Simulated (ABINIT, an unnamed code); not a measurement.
**TlBr (Fm-3m): from Born charge to LO-TO splitting**

Wanted: the LO mode of TlBr (Fm-3m) from the TO mode and the field response.

Program: ABINIT 10.8.3. Level of theory: DFT LDA, scalar-relativistic, plane waves, HGH norm-conserving pseudopotentials. Results are calculated unless marked as measured.

### Step 1. Set-up

It takes space group Fm-3m (No. 225, cubic). The conventional cell has a = 6.326 Å, b = 6.326 Å, c = 6.326 Å, α = 90.00°, β = 90.00°, γ = 90.00°. Nearest to Tl lie 6 Br at 3.16 Å. Nearest to Br lie 6 Tl at 3.16 Å. Farther neighbours and most contacts between anions are not listed.

This is the cell after its relaxation at this level of theory, not the database cell from which that began.

### Step 2. What the response run gave

A linear-response run on the relaxed cell, with the response to an electric field; only its zone-centre results are used. Cutoff 20 Ha, k mesh 6×6×6.

Numbers of over 12 decimals in the logs are rounded to 6 here.

The program printed:

```text
[banners, grids, parts of the stress and lines that vanish by symmetry left out]
- input  file    -> dfpt_gamma.abi
- output file    -> dfpt_gamma.abo
- root for input  files -> dfpt_gammai
[...]
DATASET    1 : space group Fm -3 m (#225); Bravais cF (face-center cubic)
[...]
nfft =       46656          nkpt =         112
[...]
DATASET    2 : space group Fm -3 m (#225); Bravais cF (face-center cubic)
[...]
nfft =       46656          nkpt =         112
[...]
DATASET    3 : space group Fm -3 m (#225); Bravais cF (face-center cubic)
[...]
mpw =        1853          nfft =       46656          nkpt =         112
[...]
== DATASET  1 ==================================================================
[...]
cutoff_energies: {ecut:  20.0, pawecutdg:  -1.0, }
[...]
Exchange-correlation functional for the present dataset will be:
  LDA: Perdew-Wang 92 LSD fit to Ceperley-Alder data - ixc=7
[...]
- 35.00000   7.00000     10605                znucl, zion, pspdat
[...]
Perturbation : derivative vs k along direction   1
[...]
-ETOT  1  -9.557027     -9.557E+00 3.422E+02 0.000E+00
 ETOT  2  -9.563639     -6.612E-03 4.776E-03 0.000E+00
 ETOT  3  -9.563676     -3.731E-05 8.174E-03 0.000E+00
 ETOT  4  -9.563677     -5.649E-07 7.202E-07 0.000E+00
 ETOT  5  -9.563677     -9.748E-09 5.314E-07 0.000E+00
[...]
At SCF step   12   max residual=  9.94E-21 < tolwfr=  1.00E-20 =>converged.
[...]
Perturbation : derivative vs k along direction   2
[...]
-ETOT  1  -9.557028     -9.557E+00 3.422E+02 0.000E+00
[...]
At SCF step   12   max residual=  9.94E-21 < tolwfr=  1.00E-20 =>converged.
[...]
Perturbation : derivative vs k along direction   3
[...]
-ETOT  1  -9.557027     -9.557E+00 3.422E+02 0.000E+00
[...]
At SCF step   12   max residual=  9.94E-21 < tolwfr=  1.00E-20 =>converged.
[...]
1        1       3.0925191228   -0.0000000000
     1        2      -1.5462595614    0.0000000000
     1        3      -1.5462595614   -0.0000000000
     2        1      -1.5462595614    0.0000000000
     2        2       3.0925191228   -0.0000000000
     2        3       1.5462595614   -0.0000000000
     3        1      -1.5462595614   -0.0000000000
     3        2       1.5462595614   -0.0000000000
     3        3       3.0925191229   -0.0000000000
[...]
== DATASET  2 ==================================================================
[...]
cutoff_energies: {ecut:  20.0, pawecutdg:  -1.0, }
[...]
2    4   1    4        -0.0000000000        -0.0000000000
   2    4   2    4         7.0683165606        -0.0000000000
   2    4   3    4         0.0000000000        -0.0000000000
   3    4   1    4        -0.0000000000        -0.0000000000
   3    4   2    4         0.0000000000        -0.0000000000
   3    4   3    4         7.0683165606        -0.0000000000
  Effective charges, in cartesian coordinates,
[...]
1    1   1    4         2.0100242667         0.0000000000
   2    1   1    4        -0.0000000000         0.0000000000
   3    1   1    4         0.0000000000         0.0000000000
   1    2   1    4        -2.0398794392         0.0000000000
   2    2   1    4         0.0000000000         0.0000000000
[...]
Effective charges, in cartesian coordinates,
[...]
2    4   1    2        -0.0000000000         0.0000000000
   3    4   1    2        -0.0000000000         0.0000000000
   1    4   2    2        -0.0000000000         0.0000000000
   2    4   2    2        -2.0398794616         0.0000000000
   3    4   2    2        -0.0000000000         0.0000000000
   1    4   3    2         0.0000000000         0.0000000000
   2    4   3    2        -0.0000000000         0.0000000000
   3    4   3    2        -2.0398794616         0.0000000000
  Phonon wavevector (reduced coordinates) :  0.00000  0.00000  0.00000
 Phonon energies in Hartree :
[...]
Phonon frequencies in cm-1    :
-  1.316867E+00  1.316867E+00  1.316867E+00  5.983134E+01  5.983134E+01
-  5.983134E+01
  Phonon at Gamma, with non-analyticity in the
[...]
Phonon energies in Hartree :
[...]
Phonon frequencies in cm-1    :
-  1.316867E+00  1.316867E+00  1.348339E+00  5.983134E+01  5.983134E+01
-  1.071544E+02
  Phonon at Gamma, with non-analyticity in the
[...]
Phonon energies in Hartree :
[...]
Phonon frequencies in cm-1    :
-  1.316867E+00  1.316867E+00  1.348339E+00  5.983134E+01  5.983134E+01
-  1.071544E+02
  Phonon at Gamma, with non-analyticity in the
[...]
Phonon energies in Hartree :
[...]
Phonon frequencies in cm-1    :
-  1.316867E+00  1.316867E+00  1.348339E+00  5.983134E+01  5.983134E+01
-  1.071544E+02
[...]
== DATASET  3 ==================================================================
[...]
cutoff_energies: {ecut:  20.0, pawecutdg:  -1.0, }
[...]
Exchange-correlation functional for the present dataset will be:
  LDA: Perdew-Wang 92 LSD fit to Ceperley-Alder data - ixc=7
[...]
1          1       -0.000000000       -0.000000000       -0.000000000
[...]
1          2       -0.000000000       -0.000000000       -0.000000000
[...]
1          3       -0.000000000       -0.000000000       -0.000000000
[...]
2          1       -0.000000000       -0.000000000       -0.000000000
[...]
2          2       -0.000000000       -0.000000000       -0.000000000
[...]
2          3       -0.000000000       -0.000000000       -0.000000000
[...]
strten2     0.0000000000E+00  0.0000000000E+00  0.0000000000E+00
           strten3     0.0000000000E+00  0.0000000000E+00  0.0000000000E+00
================================================================================
```

| quantity | value |
| --- | --- |
| cell volume Ω (Å³) | 63.291 |
| mass of Tl (u) | 204.380 |
| mass of Br (u) | 79.904 |
| Born charge of Tl, raw (e) | 2.010 |
| Born charge of Br, raw (e) | -2.040 |
| ε∞ | 7.068 |
| ω(TO) after the sum rule (cm⁻¹) | 59.8 |

### Step 3. The calculation

The charges must sum to zero over the cell; taking off their mean, -0.015 e, leaves Z* = 2.025 e on Tl. In the polar mode Tl moves against Br, so the reduced mass is μ = 204.38 × 79.90 / 284.28 = 57.445 u.

A longitudinal wave builds up a field that adds to the restoring force: ω(LO)² = ω(TO)² + 4π Z*² / (μ Ω ε∞), in Hartree atomic units. With μ = 104716 electron masses and Ω = 427.11 bohr³ the second term is 1.6299e-07 Ha², or 7851 cm⁻² (1 Ha = 219474.6 cm⁻¹).

So ω(LO) = √(3575 + 7851) = 106.9 cm⁻¹, and by the Lyddane-Sachs-Teller relation ε₀ = ε∞ (ω(LO)/ω(TO))² = 22.59.

### Step 4. Check against the program

The analysis program adds the same non-analytic term to the full matrix.

The program printed:

```text
[banners, grids, parts of the stress and lines that vanish by symmetry left out]
-outvars_anaddb: echo values of input variables ----------------------

 Flags :
[...]
Dielectric Tensor and Effective Charges
[...]
Effective charge tensors after
[...]
1          1       -0.000000000       -0.000000000       -0.000000000
[...]
1          2       -0.000000000       -0.000000000       -0.000000000
[...]
1          3       -0.000000000       -0.000000000       -0.000000000
[...]
2          1       -0.000000000       -0.000000000       -0.000000000
[...]
2          2       -0.000000000       -0.000000000       -0.000000000
[...]
2          3       -0.000000000       -0.000000000       -0.000000000
[...]
Phonon wavevector (reduced coordinates) :  0.00000  0.00000  0.00000
 Phonon energies in Hartree :
[...]
Phonon energies in meV     :
-  0.000000E+00  0.000000E+00  0.000000E+00  7.413557E+00  7.413557E+00
-  7.413557E+00
 Phonon frequencies in cm-1    :
-  0.000000E+00  0.000000E+00  0.000000E+00  5.979437E+01  5.979437E+01
-  5.979437E+01
 Phonon frequencies in Thz     :
-  0.000000E+00  0.000000E+00  0.000000E+00  1.792590E+00  1.792590E+00
-  1.792590E+00
 Phonon energies in Kelvin  :
-  0.000000E+00  0.000000E+00  0.000000E+00  8.603075E+01  8.603075E+01
-  8.603075E+01
[...]
-  1  0.00000000E+00  0.00000000E+00 -1.38912458E-03
-     0.00000000E+00  0.00000000E+00  0.00000000E+00
-  2  0.00000000E+00  0.00000000E+00 -1.38912485E-03
-     0.00000000E+00  0.00000000E+00  0.00000000E+00
[...]
-  1  0.00000000E+00  1.38912458E-03  0.00000000E+00
-     0.00000000E+00  0.00000000E+00  0.00000000E+00
-  2  0.00000000E+00  1.38912485E-03  0.00000000E+00
-     0.00000000E+00  0.00000000E+00  0.00000000E+00
[...]
-  1  1.38912458E-03  0.00000000E+00  0.00000000E+00
-     0.00000000E+00  0.00000000E+00  0.00000000E+00
-  2  1.38912485E-03  0.00000000E+00  0.00000000E+00
-     0.00000000E+00  0.00000000E+00  0.00000000E+00
[...]
-  1  0.00000000E+00  0.00000000E+00 -8.68566024E-04
-     0.00000000E+00  0.00000000E+00  0.00000000E+00
-  2  0.00000000E+00  0.00000000E+00  2.22167045E-03
-     0.00000000E+00  0.00000000E+00  0.00000000E+00
[...]
-  1  0.00000000E+00  8.68566024E-04  0.00000000E+00
-     0.00000000E+00  0.00000000E+00  0.00000000E+00
-  2  0.00000000E+00 -2.22167045E-03  0.00000000E+00
-     0.00000000E+00  0.00000000E+00  0.00000000E+00
[...]
-  1  8.68566024E-04  0.00000000E+00  0.00000000E+00
-     0.00000000E+00  0.00000000E+00  0.00000000E+00
-  2 -2.22167045E-03  0.00000000E+00  0.00000000E+00
[...]
-  1.325334E+01
 Phonon frequencies in cm-1    :
-  0.000000E+00  0.000000E+00  0.000000E+00  5.979437E+01  5.979437E+01
-  1.068954E+02
 Phonon frequencies in Thz     :
-  0.000000E+00  0.000000E+00  0.000000E+00  1.792590E+00  1.792590E+00
-  3.204642E+00
 Phonon energies in Kelvin  :
-  0.000000E+00  0.000000E+00  0.000000E+00  8.603075E+01  8.603075E+01
-  1.537986E+02
[...]
-  1  0.00000000E+00  0.00000000E+00 -1.38912458E-03
[...]
-  2  0.00000000E+00  0.00000000E+00 -1.38912485E-03
[...]
Phonon at Gamma, with non-analyticity in the
[...]
Phonon energies in Hartree :
[...]
Phonon energies in meV     :
-  0.000000E+00  0.000000E+00  0.000000E+00  7.413557E+00  7.413557E+00
-  1.325334E+01
 Phonon frequencies in cm-1    :
-  0.000000E+00  0.000000E+00  0.000000E+00  5.979437E+01  5.979437E+01
-  1.068954E+02
 Phonon frequencies in Thz     :
-  0.000000E+00  0.000000E+00  0.000000E+00  1.792590E+00  1.792590E+00
-  3.204642E+00
 Phonon energies in Kelvin  :
-  0.000000E+00  0.000000E+00  0.000000E+00  8.603075E+01  8.603075E+01
-  1.537986E+02
[...]
Phonon at Gamma, with non-analyticity in the
[...]
Phonon energies in Hartree :
[...]
Phonon energies in meV     :
-  0.000000E+00  0.000000E+00  0.000000E+00  7.413557E+00  7.413557E+00
-  1.325334E+01
 Phonon frequencies in cm-1    :
-  0.000000E+00  0.000000E+00  0.000000E+00  5.979437E+01  5.979437E+01
-  1.068954E+02
 Phonon frequencies in Thz     :
-  0.000000E+00  0.000000E+00  0.000000E+00  1.792590E+00  1.792590E+00
-  3.204642E+00
 Phonon energies in Kelvin  :
-  0.000000E+00  0.000000E+00  0.000000E+00  8.603075E+01  8.603075E+01
-  1.537986E+02
[...]
-  1  0.00000000E+00 -1.38912459E-03  0.00000000E+00
[...]
-  2  0.00000000E+00 -1.38912480E-03  0.00000000E+00
[...]
-  1  1.38912460E-03  0.00000000E+00  0.00000000E+00
[...]
-  2  1.38912480E-03  0.00000000E+00  0.00000000E+00
[...]
-  1  8.89912001E-05  5.64818682E-04 -6.53809882E-04
[...]
-  2 -2.27627048E-04 -1.44472722E-03  1.67235427E-03
[...]
-  1  7.03575529E-04 -4.28856405E-04 -2.74719125E-04
[...]
-  2 -1.79964783E-03  1.09695472E-03  7.02693111E-04
[...]
-         0.000000000       0.000000000       0.000000000
-         0.000000000       0.000000000       0.000000000
[...]
-         0.000000000       0.000000000       0.000000000
-         0.000000000       0.000000000       0.000000000
-         0.000000000       0.000000000       0.000000000
[...]
-         0.000000000       0.000000000       0.000000000
-         0.000000000       0.000000000       0.000000000
-         0.000000000       0.000000000       0.000000000
[...]
Direction                     Dielectric constant
[...]
0.00000   0.00000   1.00000     22.58984188
   1.00000   1.00000   1.00000     22.58984188
-
```

```csv
quantity,by hand,program
ω(LO) (cm⁻¹),106.9,106.9
ε₀,22.59,22.59
```

### Step 5. Results

```json
{
 "TO mode": "59.79 cm⁻¹",
 "LO mode": "106.9 cm⁻¹",
 "static dielectric constant": "22.59"
}
```

The LO mode of TlBr (Fm-3m) lies at 107 cm⁻¹, 47 cm⁻¹ above the TO mode; the formula meets the program within 0.1 cm⁻¹, as it must for a cubic crystal with one polar mode. ω(LO)² − ω(TO)² goes with Z*²/ε∞: an error of 5 % in ε∞ would move the LO mode by 1.8 cm⁻¹, and semilocal functionals tend to overestimate ε∞. The raw charges miss their sum by 0.030 e, a sign that the k mesh is short for the field response, so ε∞ may be some per cent too high. These are harmonic values at zero temperature, at the volume of this functional, for the structure held cubic; stability elsewhere in the zone is no part of this calculation.

Wall times in the study that this comes from, which may hold more runs than are used here (ABINIT, LDA, TlBr, 2 atoms, k-mesh 6×6×6, cutoff 20 Ha), on shared hosts:

| run | hardware | wall time |
| --- | --- | --- |
| single point | 2 MPI ranks of Arm Neoverse N1 | 5.3 s |
| zone-centre linear response | 2 MPI ranks of Arm Neoverse N1 | 3.8 min |
| zone-centre analysis | 1 thread of Arm Neoverse N1 | 1.5 s |

Each time is that of one step. Some steps read the files of earlier runs, which need not all be listed here.

[Host names and launcher messages were left out of these logs when they were recorded.]

[Logs are printed without paths, hosts, clocks, repeated set-up lines and the standing remarks that a program may print on its own settings, such as how far it seeks lower states.]

[Hosts, paths, dates, database ids (printed as entryN), source tags and the programs' standing remarks are cut or masked in the printed files.]
